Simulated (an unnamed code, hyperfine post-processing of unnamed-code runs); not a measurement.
## Muon sites in Na2S

Wanted: stable muon positions in Na2S, their energies and their couplings to electrons and nuclei. The muon is a hydrogen atom in the runs.

Main program and level: unnamed code; DFT, PBE, plane-wave PAW, PAW set soft_1, spin-polarised where the cell is neutral, scalar-relativistic.

This is a report of a sequence of runs, with most program output left out.

The database entry behind the starting cell differs from later determinations by our own check (about 0.15 % long), so it need not match the best structure at ambient conditions.

## 1. The structure

The cell holds 13 atoms: 4 S, 8 Na and 1 H. Cell: a = 6.547 Å, b = 6.547 Å, c = 6.547 Å, α = 90.0°, β = 90.0°, γ = 90.0°. It derives from Na2S. Nearest the centre at fractional (0.008, 0.005, 0.471): H13 at 0.00 Å, Na9 at 2.68 Å, Na7 at 2.72 Å, Na8 at 2.74 Å, Na10 at 2.78 Å, Na6 at 2.91 Å, Na12 at 2.94 Å, Na11 at 2.96 Å. The cell carries charge +1.

## 2. Start at (0.008, 0.005, 0.471), cell charge +1

The muon is put into a void, 2.68 Å from the nearest atom. The cell has one electron fewer, as for a bare positive muon.

The input, input.yaml:

```yaml
crystal:
  lattice:
    - [6.547, 0.0, 0.0]
    - [0.0, 6.547, 0.0]
    - [0.0, 0.0, 6.547]
  atoms:
    - { symbol: S, position: [0.0, 0.0, 0.0] }
    - { symbol: S, position: [0.5, 0.5, 0.0] }
    - { symbol: S, position: [0.5, 0.0, 0.5] }
    - { symbol: S, position: [0.0, 0.5, 0.5] }
    - { symbol: Na, position: [0.75, 0.75, 0.75] }
    - { symbol: Na, position: [0.25, 0.25, 0.75] }
    - { symbol: Na, position: [0.25, 0.75, 0.25] }
    - { symbol: Na, position: [0.75, 0.25, 0.25] }
    - { symbol: Na, position: [0.25, 0.25, 0.25] }
    - { symbol: Na, position: [0.75, 0.75, 0.25] }
    - { symbol: Na, position: [0.75, 0.25, 0.75] }
    - { symbol: Na, position: [0.25, 0.75, 0.75] }
    - { symbol: H, position: [0.00764, 0.00458, 0.47063] }
total_charge: 1
kpoints:
  mp_grid: { grid: [2, 2, 2] }
scf:
  lower_state_search: "off"
  occupations: { method: fermi_dirac, width: 0.02 }
hamiltonian:
  xc: pbe
  pseudopotentials: { kind: paw, paw: { folder: soft_1 } }
output:
  forces: true
# [... lines on directions and stored grids left out ...]
relax:
  f_tol: 0.03
  max_steps: 35
```

On the command line:

```
$ dft run input.yaml --threads 4 --pin off --max-ram 8192MiB --backend cpu --events-out ev --progress --plain --runs-dir out
```

It took 18 s on 4 threads of Arm Neoverse V2, shared host; peak memory 0.68 GiB.

Relaxation path:

```
step  energy less that of the first step (eV)  largest force component (eV/Å)
   1                                   0.0000                          0.1609
   2                                  -0.0483                          0.3075
   3                                  -0.1499                          0.5443
   4                                  -0.3552                          1.0293
   5                                  -0.7570                          1.9756
   6                                  -1.5407                          2.9742
   7                                  -2.0085                          3.0582
   8                                  -2.5849                          0.9735
   9                                  -2.6831                          0.1310
  10                                  -2.6970                          0.0357
  11                                  -2.6981                          0.0060
```

The atoms that moved most (Å):

```
atom      dx      dy      dz  length
 H13  -0.046  -0.027  -1.603   1.603
 Na9   0.102   0.100   0.181   0.231
 Na7   0.102  -0.096   0.181   0.229
 Na8  -0.094   0.100   0.181   0.227
Na10  -0.094  -0.095   0.181   0.225
 Na6   0.070   0.069   0.095   0.137
Na12   0.070  -0.064   0.095   0.134
Na11  -0.063   0.069   0.095   0.133
```

The relaxed structure:

```cif
data_structure
_symmetry_space_group_name_H-M 'P 1'
_symmetry_Int_Tables_number 1
_cell_length_a 6.5470
_cell_length_b 6.5470
_cell_length_c 6.5470
_cell_angle_alpha 90.000
_cell_angle_beta 90.000
_cell_angle_gamma 90.000
_cell_volume 280.63
loop_
_atom_site_label
_atom_site_type_symbol
_atom_site_fract_x
_atom_site_fract_y
_atom_site_fract_z
_atom_site_occupancy
S1 S 0.00057 0.00034 0.01843 1
S2 S 0.50062 0.50037 0.01854 1
S3 S 0.50056 0.00034 0.51960 1
S4 S 0.00057 0.50034 0.51961 1
Na5 Na 0.74041 0.74019 0.76449 1
Na6 Na 0.26073 0.26050 0.76449 1
Na7 Na 0.26552 0.73540 0.27765 1
Na8 Na 0.73565 0.26526 0.27766 1
Na9 Na 0.26555 0.26532 0.27765 1
Na10 Na 0.73568 0.73546 0.27767 1
Na11 Na 0.74041 0.26050 0.76449 1
Na12 Na 0.26073 0.74019 0.76449 1
H13 H 0.00064 0.00038 0.22585 1
```

Nearest to the muon at the end: S 1.36 Å, Na 2.48 Å, Na 2.48 Å, Na 2.48 Å, Na 2.48 Å, S 3.80 Å. The second moment of the nuclear dipoles gives a zero-field width Δ of 0.144 μs⁻¹.

## 3. Start at (0.008, 0.005, 0.471), neutral cell

The muon is put into a void, 2.68 Å from the nearest atom. The cell keeps the electron, as for muonium.

Changes to input.yaml since step 2:

```diff
@@ -18,4 +18,5 @@
     - { symbol: Na, position: [0.25, 0.75, 0.75] }
-    - { symbol: H, position: [0.00764, 0.00458, 0.47063] }
-total_charge: 1
+    - { symbol: H, position: [0.00764, 0.00458, 0.47063], spin: 0.8 }
+magnetization:
+  spin_polarized: true
 kpoints:
```

Run time: 10 s. Hardware: 4 threads; peak memory 0.75 GiB; 39 s of CPU time.

Relaxation path:

```
step  energy less that of the first step (eV)  largest force component (eV/Å)
   1                                   0.0000                          0.0879
   2                                  -0.0150                          0.0292
```

The atoms that moved most (Å):

```
atom      dx      dy      dz  length
 Na7  -0.024   0.027   0.022   0.042
 Na9  -0.025  -0.025   0.022   0.042
 Na8   0.027  -0.024   0.022   0.042
Na10   0.025   0.025   0.021   0.041
 Na6  -0.019  -0.019  -0.027   0.038
Na12  -0.017   0.020  -0.026   0.037
Na11   0.019  -0.017  -0.025   0.036
 Na5   0.018   0.017  -0.023   0.034
```

Final coordinates:

```
S Na H
1.0
     6.54700    0.00000    0.00000
     0.00000    6.54700    0.00000
     0.00000    0.00000    6.54700
S Na H
4 8 1
Direct
  0.99999 0.99999 0.99844
  0.49990 0.49994 0.00043
  0.50046 0.00001 0.50013
  0.00002 0.50028 0.50012
  0.75277 0.75266 0.74642
  0.24714 0.24707 0.74587
  0.24640 0.75407 0.25335
  0.75406 0.24639 0.25329
  0.24625 0.24613 0.25343
  0.75388 0.75377 0.25318
  0.75297 0.24740 0.74621
  0.24734 0.75300 0.74607
  0.00646 0.00386 0.47368
```

Nearest to the muon at the end: Na 2.66 Å, Na 2.69 Å, Na 2.71 Å, Na 2.74 Å, Na 2.86 Å, Na 2.89 Å. The cell's moment is 0.75 μB: the electron is only partly bound, so no coupling is read.

## 4. Start at (0.125, 0.068, 0.182), cell charge +1

The muon is put 1.51 Å from its nearest atom, a rough guess at a bonding site. The cell has one electron fewer, as for a bare positive muon.

Changes to input.yaml since step 3:

```diff
@@ -18,5 +18,4 @@
     - { symbol: Na, position: [0.25, 0.75, 0.75] }
-    - { symbol: H, position: [0.00764, 0.00458, 0.47063], spin: 0.8 }
-magnetization:
-  spin_polarized: true
+    - { symbol: H, position: [0.12499, 0.06784, 0.18214] }
+total_charge: 1
 kpoints:
@@ -31,3 +30,2 @@
   forces: true
-# [... lines on directions and stored grids left out ...]
 relax:
```

Elapsed: 10 s, on 4 threads; peak memory 0.66 GiB.

The steps of the relaxation:

```
step  energy less that of the first step (eV)  largest force component (eV/Å)
   1                                   0.0000                          3.1156
   2                                  -0.8391                          1.8346
   3                                  -1.1704                          0.7106
   4                                  -1.2893                          0.2210
   5                                  -1.3268                          0.1782
   6                                  -1.3538                          0.1120
   7                                  -1.3620                          0.0346
   8                                  -1.3621                          0.0125
```

The atoms that moved most (Å):

```
atom      dx      dy      dz  length
 H13  -0.757  -0.411   0.144   0.874
 Na9   0.155   0.128   0.030   0.203
 Na6   0.134   0.102  -0.054   0.177
 Na7   0.157  -0.066   0.034   0.174
Na12   0.135  -0.029  -0.053   0.148
 Na8  -0.042   0.133   0.039   0.144
Na11   0.002   0.103  -0.051   0.115
Na10  -0.042  -0.068   0.042   0.090
```

Final coordinates:

```cif
data_structure
_symmetry_space_group_name_H-M 'P 1'
_symmetry_Int_Tables_number 1
_cell_length_a 6.5470
_cell_length_b 6.5470
_cell_length_c 6.5470
_cell_angle_alpha 90.000
_cell_angle_beta 90.000
_cell_angle_gamma 90.000
_cell_volume 280.63
loop_
_atom_site_label
_atom_site_type_symbol
_atom_site_fract_x
_atom_site_fract_y
_atom_site_fract_z
_atom_site_occupancy
S1 S 0.00960 0.00521 0.99665 1
S2 S 0.50995 0.50535 0.99600 1
S3 S 0.50970 0.00534 0.49742 1
S4 S 0.00994 0.50525 0.49742 1
Na5 Na 0.75024 0.74539 0.74247 1
Na6 Na 0.27046 0.26552 0.74173 1
Na7 Na 0.27402 0.73996 0.25522 1
Na8 Na 0.74361 0.27026 0.25597 1
Na9 Na 0.27367 0.26956 0.25458 1
Na10 Na 0.74364 0.73967 0.25636 1
Na11 Na 0.75025 0.26574 0.74224 1
Na12 Na 0.27060 0.74550 0.74195 1
H13 H 0.00929 0.00509 0.20414 1
```

Nearest to the muon at the end: S 1.36 Å, Na 2.47 Å, Na 2.48 Å, Na 2.48 Å, Na 2.48 Å, S 3.79 Å. The second moment of the nuclear dipoles gives a zero-field width Δ of 0.143 μs⁻¹.

## 5. Start at (0.009, 0.005, 0.204), neutral cell

The electron is added to the relaxed positive state, to see whether it binds there.

The input, input.yaml:

```yaml
crystal:
  lattice:
    - [6.547, 0.0, 0.0]
    - [0.0, 6.547, 0.0]
    - [0.0, 0.0, 6.547]
  atoms:
    - { symbol: S, position: [0.0096007153, 0.0052109565, -0.0033464647] }
    - { symbol: S, position: [0.5099542843, 0.5053529193, -0.0040012176] }
    - { symbol: S, position: [0.5097011976, 0.0053382215, 0.4974171092] }
    - { symbol: S, position: [0.0099360592, 0.5052494911, 0.4974169464] }
    - { symbol: Na, position: [0.7502422002, 0.7453855877, 0.7424745874] }
    - { symbol: Na, position: [0.2704649036, 0.2655190034, 0.7417326899] }
    - { symbol: Na, position: [0.2740223831, 0.7399603674, 0.2552195667] }
    - { symbol: Na, position: [0.7436111485, 0.2702626741, 0.255966214] }
    - { symbol: Na, position: [0.273671676, 0.2695559399, 0.2545760807] }
    - { symbol: Na, position: [0.7436438572, 0.739672962, 0.2563554846] }
    - { symbol: Na, position: [0.7502512317, 0.2657350608, 0.7422405332] }
    - { symbol: Na, position: [0.2705968265, 0.7455021699, 0.7419479365] }
    - { symbol: H, position: [0.0092935168, 0.0050946463, 0.2041405337], spin: 0.8 }
magnetization:
  spin_polarized: true
kpoints:
  mp_grid: { grid: [2, 2, 2] }
scf:
  lower_state_search: "off"
  occupations: { method: fermi_dirac, width: 0.02 }
hamiltonian:
  xc: pbe
  pseudopotentials: { kind: paw, paw: { folder: soft_1 } }
output:
  forces: true
# [... lines on directions and stored grids left out ...]
relax:
  f_tol: 0.03
  max_steps: 35
```

Elapsed: 23 s, on 4 threads; peak memory 0.75 GiB.

Step by step:

```
step  energy less that of the first step (eV)  largest force component (eV/Å)
   1                                   0.0000                          1.6669
   2                                  -0.1482                          1.3303
   3                                  -0.2205                          0.2235
   4                                  -0.2247                          0.0404
   5                                  -0.2248                          0.0062
```

The atoms that moved most (Å):

```
atom      dx      dy      dz  length
 H13   0.002   0.001   0.158   0.158
Na10   0.058   0.055  -0.009   0.081
 Na8   0.058  -0.052  -0.006   0.078
 Na6  -0.053  -0.049  -0.022   0.075
Na12  -0.053   0.045  -0.024   0.074
 Na7  -0.048   0.053  -0.002   0.072
Na11   0.043  -0.051  -0.025   0.071
 Na5   0.043   0.046  -0.027   0.069
```

The relaxed structure:

```cif
data_structure
_symmetry_space_group_name_H-M 'P 1'
_symmetry_Int_Tables_number 1
_cell_length_a 6.5470
_cell_length_b 6.5470
_cell_length_c 6.5470
_cell_angle_alpha 90.000
_cell_angle_beta 90.000
_cell_angle_gamma 90.000
_cell_volume 280.63
loop_
_atom_site_label
_atom_site_type_symbol
_atom_site_fract_x
_atom_site_fract_y
_atom_site_fract_z
_atom_site_occupancy
S1 S 0.00964 0.00523 0.99413 1
S2 S 0.50963 0.50522 0.99468 1
S3 S 0.50961 0.00522 0.49584 1
S4 S 0.00962 0.50522 0.49584 1
Na5 Na 0.75688 0.75246 0.73839 1
Na6 Na 0.26244 0.25802 0.73833 1
Na7 Na 0.26666 0.74812 0.25498 1
Na8 Na 0.75249 0.26229 0.25501 1
Na9 Na 0.26666 0.26228 0.25496 1
Na10 Na 0.75250 0.74813 0.25502 1
Na11 Na 0.75687 0.25801 0.73838 1
Na12 Na 0.26244 0.75245 0.73835 1
H13 H 0.00956 0.00520 0.22822 1
```

Nearest to the muon at the end: S 1.53 Å, Na 2.39 Å, Na 2.39 Å, Na 2.39 Å, Na 2.39 Å, S 3.71 Å. The cell's moment is 0.00 μB: the start moment was lost and the run ended unpolarised, so it gives no muonium coupling; whether a polarised solution lies lower at this site wasn't tested.

## 6. The sites together

```
start  cell charge  energy above the lowest of this charge (eV)  nearest atoms (Å)  A_iso (MHz)  Δ (μs⁻¹)
    1           +1                                         0.00    S 1.36, Na 2.48            -     0.144
    1            0                                         0.00   Na 2.66, Na 2.69            -         -
    2           +1                                         0.00    S 1.36, Na 2.47            -     0.143
    2            0                                         0.02    S 1.53, Na 2.39            -         -
```

## 7. Results

* lowest site found, positive muon: S 1.36, Na 2.48 Å; Δ 0.144 μs⁻¹
* lowest site found, neutral cell: Na 2.66, Na 2.69 Å; no coupling read

The positive muon binds to one S at 1.36 Å. In zero field the polarisation of the positive muon would relax on a scale of 1/Δ = 7.0 μs. Two starts end with the same nearest neighbours, probably on sites alike in the crystal; the cell's shape and the force tolerance can still part their energies a little. Only a few starting points were tried, so a lower site may exist. The muon is held at rest: its zero-point motion, several tenths of an eV, can reorder sites and changes contact couplings. A charged cell sits in a uniform background, and the muon's images lie only 6.5 Å apart, which can shift site energies by tenths of an eV. Semilocal functionals tend to spread the electron of a neutral centre too far.

[Logs are printed without paths, hosts, clocks, repeated set-up lines and the standing remarks that a program may print on its own settings, such as how far it seeks lower states.]

[Hosts, paths, dates, database ids (printed as entryN), source tags and the programs' standing remarks are cut or masked in the printed files.]
